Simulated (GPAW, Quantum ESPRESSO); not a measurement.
# Be (Im-3m): the Be K absorption edge, part 2 of 2

Aim: the Be K edge of Be (Im-3m) by two routes, a Lanczos recursion (XSpectra) and a sum over empty bands (GPAW), to see which features are robust.

Quantum ESPRESSO 7.5 and GPAW 26.7.0; core-hole supercells, plane-wave PAW LDA.

So far. Step 10 (The field without a hole (GPAW)): The mesh shows no gap, so the system is treated as a metal and the core electron is put at the Fermi level (neutral cell). Step 11 (Spectrum without a core hole, Be atom 1 (GPAW)): Main maxima below 24 eV (height): 1.4 eV (0.71), 4.9 eV (0.88), 6.4 eV (0.92), 11.7 eV (1.36) and 15.6 eV (1.80). 

This is not the structure that Be takes at ambient pressure and room temperature (hexagonal, No. 194); it is a model or a phase of other conditions.

### 13. Spectrum with XCH, Be atom 1 (GPAW)

The holes are 5.5 Å apart. The excited electron is kept in the cell, where it fills the lowest empty states and screens the hole. After the field has converged, empty bands are computed with the density fixed and the dipole matrix elements are summed.

Input file xas.py:

```python
import numpy as np
from ase import Atoms
from ase.parallel import parprint, paropen
from gpaw import GPAW, PW, FermiDirac, Mixer, MixerDif, setup_paths
from gpaw.test import gen
setup_paths.insert(0, '.')
gen('Be', name='fch1s', xcname='LDA', corehole=(1, 0, 1), write_xml=True)
from gpaw.mpi import world
world.barrier()

atoms = Atoms('Be15',
    cell=[[3.75936285, -1.25312095, -3.75936285],
     [3.75936285, -3.75936285, 1.25312095],
     [-3.75936285, -1.25312095, -3.75936285]],
    scaled_positions=[[0, 0, 0],
     [0.26666667, 0.2, 0.13333333],
     [0.53333333, 0.4, 0.26666667],
     [0.13333333, 0.6, 0.06666667],
     [0.8, 0.6, 0.4],
     [0.66666667, 0, 0.33333333],
     [0.06666667, 0.8, 0.53333333],
     [0.4, 0.8, 0.2],
     [0.93333333, 0.2, 0.46666667],
     [0.2, 0.4, 0.6],
     [0.46666667, 0.6, 0.73333333],
     [0.33333333, 0, 0.66666667],
     [0.73333333, 0.8, 0.86666667],
     [0.6, 0.2, 0.8],
     [0.86666667, 0.4, 0.93333333]],
    pbc=True)
atoms.calc = calc = GPAW(legacy_gpaw=True, mode=PW(500), xc='LDA', setups={0: 'fch1s'},
    kpts={'size': (6, 6, 6), 'gamma': True}, occupations=FermiDirac(0.1),
    charge=-1, mixer=Mixer(0.1, 5, 50), maxiter=150,
    convergence={'density': 0.0001}, txt='scf.txt')
energy = atoms.get_potential_energy() + calc.get_reference_energy()
ef = calc.get_fermi_level()
out = dict(energy=energy, fermi=ef, forces=atoms.get_forces().tolist())
parprint(f'all-electron energy {energy:.4f} eV, Fermi level {ef:.4f} eV')
ev = np.array([[calc.get_eigenvalues(k, s) for k in range(len(calc.get_ibz_k_points()))] for s in range(calc.get_number_of_spins())])
out['homo'], out['lumo'], out['counts'] = ev[ev < ef].max(), ev[ev > ef].min(), sorted(set((ev < ef).sum((0, 2)).tolist()))
out['filled'] = (ev[:, 0] < ef).sum(1).tolist()

from ase.units import Ha
from gpaw.xas import dipole_matrix_elements
nb = int(calc.get_number_of_electrons() / 2) + 73
top, nb = nb, nb + 8 + nb // 12
nscf = calc.fixed_density(kpts={'size': (8, 8, 8), 'gamma': True}, nbands=nb,
    convergence={'bands': top, 'eigenstates': 1e-5}, maxiter=60, txt='nscf.txt')
cell = atoms.cell.array
ops = [cell.T @ U.T @ np.linalg.inv(cell.T) for U in nscf.wfs.kd.symmetry.op_scc]
E = np.arange(-6, 34, 0.1)
fwhm = np.interp(E, [4, 25], [0.9, 3.5])
Y, X, zero, highest = 0, 0, 1e9, 1e9
for spin in range(nscf.get_number_of_spins()):
    wfs = nscf.wfs
    A = dipole_matrix_elements(wfs.setups[0])
    eps = np.zeros((wfs.kd.nibzkpts, nb))
    d = np.zeros((3, A.shape[1], wfs.kd.nibzkpts, nb), complex)
    for kpt in wfs.kpt_u:
        if kpt.s == spin and 0 in kpt.P_ani:
            eps[kpt.k] = kpt.eps_n * Ha
            d[:, :, kpt.k] = (kpt.weight * wfs.nspins / 2) ** 0.5 * np.inner(A, kpt.P_ani[0])
    world.sum(eps)
    world.sum(d)
    T = np.einsum('amkn,bmkn->abkn', d, d.conj()).real
    T = sum(np.einsum('ai,ijkn,bj->abkn', R, T, R) for R in ops) / len(ops)
    empty = eps > ef
    zero, highest = min(zero, eps[empty].min()), min(highest, eps[:, top - 1].min())
    lines = [(eps, T, empty)] if spin == 0 else lines + [(eps, T, empty)]
for eps, T, empty in lines:
    f = np.einsum('aakn->akn', T).reshape(3, -1)
    x = eps.ravel() - zero
    w = np.interp(x, E, fwhm) / 2.35482
    g = np.exp(-0.5 * ((E[:, None] - x) / w) ** 2) / (w * (2 * np.pi) ** 0.5)
    Y = Y + (f * empty.ravel()) @ g.T
    X = X + (f * ~empty.ravel()) @ g.T
out.update(E=E.round(2).tolist(), xas=Y.tolist(), xes=X.tolist(), zero=zero, valid=highest - zero, nk=len(eps), nb=nb)
for i in range(0, len(E), 10):
    parprint(f'{E[i]:7.2f}', *(f'{v:10.3e}' for v in Y[:, i]))
import json
with paropen('out.json', 'w') as f:
    json.dump(out, f)
```

Run with:

```
$ OMP_NUM_THREADS=1 mpirun -n 4 gpaw python xas.py
```

The Be K spectrum, Be atom 1, excited-electron core hole (neutral cell) (energy from the lowest empty level; intensity scaled to a mean of 1 over the first 20 eV):

| E (eV) | intensity |
| --- | --- |
| -2.0 | 0.00 |
| -1.5 | 0.00 |
| -1.0 | 0.00 |
| -0.5 | 0.09 |
| 0.0 | 0.54 |
| 0.5 | 1.01 |
| 1.0 | 1.08 |
| 1.5 | 1.04 |
| 2.0 | 0.98 |
| 2.5 | 1.01 |
| 3.0 | 1.13 |
| 3.5 | 1.27 |
| 4.0 | 1.37 |
| 4.5 | 1.38 |
| 5.0 | 1.30 |
| 5.5 | 1.16 |
| 6.0 | 1.12 |
| 6.5 | 1.13 |
| 7.0 | 1.14 |
| 7.5 | 1.17 |
| 8.0 | 1.20 |
| 8.5 | 1.25 |
| 9.0 | 1.34 |
| 9.5 | 1.45 |
| 10.0 | 1.53 |
| 10.5 | 1.53 |
| 11.0 | 1.44 |
| 11.5 | 1.28 |
| 12.0 | 1.13 |
| 12.5 | 1.05 |
| 13.0 | 1.02 |
| 13.5 | 1.01 |
| 14.0 | 1.00 |
| 14.5 | 0.97 |
| 15.0 | 0.91 |
| 15.5 | 0.82 |
| 16.0 | 0.72 |
| 16.5 | 0.61 |
| 17.0 | 0.51 |
| 17.5 | 0.41 |
| 18.0 | 0.33 |
| 18.5 | 0.25 |
| 19.0 | 0.20 |
| 19.5 | 0.17 |
| 20.0 | 0.16 |
| 20.5 | 0.17 |
| 21.0 | 0.19 |
| 21.5 | 0.22 |
| 22.0 | 0.25 |
| 22.5 | 0.29 |
| 23.0 | 0.34 |
| 23.5 | 0.39 |
| 24.0 | 0.45 |
| 24.5 | 0.50 |
| 25.0 | 0.55 |
| 25.5 | 0.59 |
| 26.0 | 0.60 |

Main maxima below 24 eV (height): 0.8 eV (1.08), 4.4 eV (1.38) and 10.3 eV (1.54). 

The total-energy difference is 115.17 eV. With the free-atom term of -4.44 eV for this edge, the photon energy is 110.73 eV.

### 14. The two programs side by side

The line shapes differ (Lorentzian half width 0.4 eV up to 4 eV, rising linearly to 1.75 eV at 25 eV (not a setting of the program: the run's 0.4 eV curve was folded afterwards with a further Lorentzian above 4 eV), against Gaussian full width 0.9 eV up to 4 eV, rising linearly to 3.5 eV at 25 eV), so both get a further Gaussian of 1.5 eV full width before they are compared; the Lorentzian tails remain.

| E (eV) | XSpectra | GPAW |
| --- | --- | --- |
| -2.00 | 0.09 | 0.00 |
| -1.25 | 0.16 | 0.05 |
| -0.50 | 0.36 | 0.27 |
| 0.25 | 0.68 | 0.69 |
| 1.00 | 0.92 | 0.97 |
| 1.75 | 1.01 | 1.03 |
| 2.50 | 1.08 | 1.07 |
| 3.25 | 1.20 | 1.19 |
| 4.00 | 1.31 | 1.31 |
| 4.75 | 1.31 | 1.30 |
| 5.50 | 1.23 | 1.20 |
| 6.25 | 1.18 | 1.14 |
| 7.00 | 1.19 | 1.15 |
| 7.75 | 1.22 | 1.20 |
| 8.50 | 1.27 | 1.28 |
| 9.25 | 1.34 | 1.39 |
| 10.00 | 1.38 | 1.48 |
| 10.75 | 1.34 | 1.44 |
| 11.50 | 1.23 | 1.29 |
| 12.25 | 1.11 | 1.12 |
| 13.00 | 1.04 | 1.04 |
| 13.75 | 0.98 | 1.00 |
| 14.50 | 0.92 | 0.95 |
| 15.25 | 0.83 | 0.85 |
| 16.00 | 0.72 | 0.72 |
| 16.75 | 0.61 | 0.56 |
| 17.50 | 0.50 | 0.42 |
| 18.25 | 0.41 | 0.30 |
| 19.00 | 0.36 | 0.22 |
| 19.75 | 0.33 | 0.18 |
| 20.50 | 0.33 | 0.18 |
| 21.25 | 0.35 | 0.21 |
| 22.00 | 0.39 | 0.26 |
| 22.75 | 0.43 | 0.32 |
| 23.50 | 0.49 | 0.39 |
| 24.25 | 0.54 | 0.47 |
| 25.00 | 0.59 | 0.54 |
| 25.75 | 0.61 | 0.58 |

|  | XSpectra | GPAW |
| --- | --- | --- |
| k mesh of the spectrum | 8×8×8 | 8×8×8 |
| cutoff (eV) | 544 | 500 |
| highest intensity below 16 eV after the common broadening, eV (height) | 10.0 (1.38) | 10.2 (1.48) |
| zero, corrected photon energy (eV) | 110.7 | 110.7 |
| core time, hole field and spectrum | 21 min | – |

### 15. What the core hole does

XSpectra's curves. Both curves are counted from their own zero, so only the shift of weight within the empty states shows.

| E (eV) | no hole | XCH |
| --- | --- | --- |
| -2.0 | 0.03 | 0.06 |
| -1.0 | 0.06 | 0.13 |
| 0.0 | 0.21 | 0.56 |
| 1.0 | 0.50 | 0.94 |
| 2.0 | 0.51 | 0.96 |
| 3.0 | 0.55 | 1.10 |
| 4.0 | 0.66 | 1.26 |
| 5.0 | 0.66 | 1.25 |
| 6.0 | 0.83 | 1.14 |
| 7.0 | 0.91 | 1.14 |
| 8.0 | 0.82 | 1.21 |
| 9.0 | 0.88 | 1.33 |
| 10.0 | 1.10 | 1.51 |
| 11.0 | 1.13 | 1.51 |
| 12.0 | 1.43 | 1.12 |
| 13.0 | 1.34 | 1.07 |
| 14.0 | 1.27 | 1.06 |
| 15.0 | 1.87 | 0.98 |
| 16.0 | 2.06 | 0.77 |
| 17.0 | 1.65 | 0.56 |
| 18.0 | 0.95 | 0.37 |
| 19.0 | 0.54 | 0.22 |
| 20.0 | 0.40 | 0.22 |
| 21.0 | 0.34 | 0.25 |
| 22.0 | 0.36 | 0.33 |
| 23.0 | 0.44 | 0.41 |
| 24.0 | 0.49 | 0.55 |
| 25.0 | 0.68 | 0.83 |
| 26.0 | 0.94 | 0.80 |
| 27.0 | 1.00 | 0.66 |
| 28.0 | 0.81 | 0.64 |
| 29.0 | 0.90 | 0.61 |
| 30.0 | 0.85 | 0.57 |
| 31.0 | 0.82 | 0.56 |
| 32.0 | 0.78 | 0.53 |

With each curve scaled to its own mean, the area from −2 to 6 eV with the hole is 6.8 against 3.6, and the centre of weight from −1 to 20 eV moves by -2.8 eV: the hole pulls the absorber's empty states down.

### 16. Results

```json
{
  "absorber and edge": "Be K, atom 1 of the ground-state input (counted from 1)",
  "surroundings": "8 Be at 2.17 Å and 6 Be at 2.51 Å (cube and octahedron, as in bcc, site symmetry m-3m)",
  "highest intensity below 16 eV (XSpectra, narrow line)": "10.6 eV above the zero, height 1.56",
  "photon energy of the zero, with the added terms": "110.7 eV (raw 115.1 eV; LDA puts this hole about 2 eV below PBE, itself good to a few eV)"
}
```

The two programs agree closely: 5 % r.m.s. remains over the first 14 eV after a relative shift of 0.0 eV, and their photon-energy zeros differ by 0.1 eV. In XSpectra the Be K edge of atom 1, with 8 Be at 2.17 Å and 6 Be at 2.51 Å (cube and octahedron, as in bcc, site symmetry m-3m), has its highest intensity of the first 16 eV at 10.6 eV above the zero, near 121 eV in photon energy (LDA puts this hole about 2 eV below PBE, itself good to a few eV), 1.6 times the mean level of the first 20 eV (Lorentzian half width 0.4 eV). In XSpectra: With each curve scaled to its own mean, the area from −2 to 6 eV with the hole is 6.8 against 3.6, and the centre of weight from −1 to 20 eV moves by -2.8 eV: the hole pulls the absorber's empty states down. In GPAW: With each curve scaled to its own mean, the area from −2 to 6 eV with the hole is 7.0 against 4.0, and the centre of weight from −1 to 20 eV moves by -2.5 eV: the hole pulls the absorber's empty states down. 3 further runs of this session are left out of this account as redundant. The holes are only 5.5 Å apart, so the shape is probably not converged with cell size; no larger cell was run here. The structure is a computed Materials Project entry and may be a hypothetical form.

[Logs are printed without paths, hosts, clocks, repeated set-up lines and the standing remarks that a program may print on its own settings, such as how far it seeks lower states.]

[Hosts, paths, dates, database ids (printed as entryN), source tags and the programs' standing remarks are cut or masked in the printed files.]

[Lists of maxima count a maximum above −3 eV only where it reaches 4 % of the highest in the window and stands out from its surroundings by 2 % of it (1.5 % where it reaches 55 %); shoulders and weaker maxima are passed over, and of the rest the first, up to two pre-edge ones and the few strongest are named.]
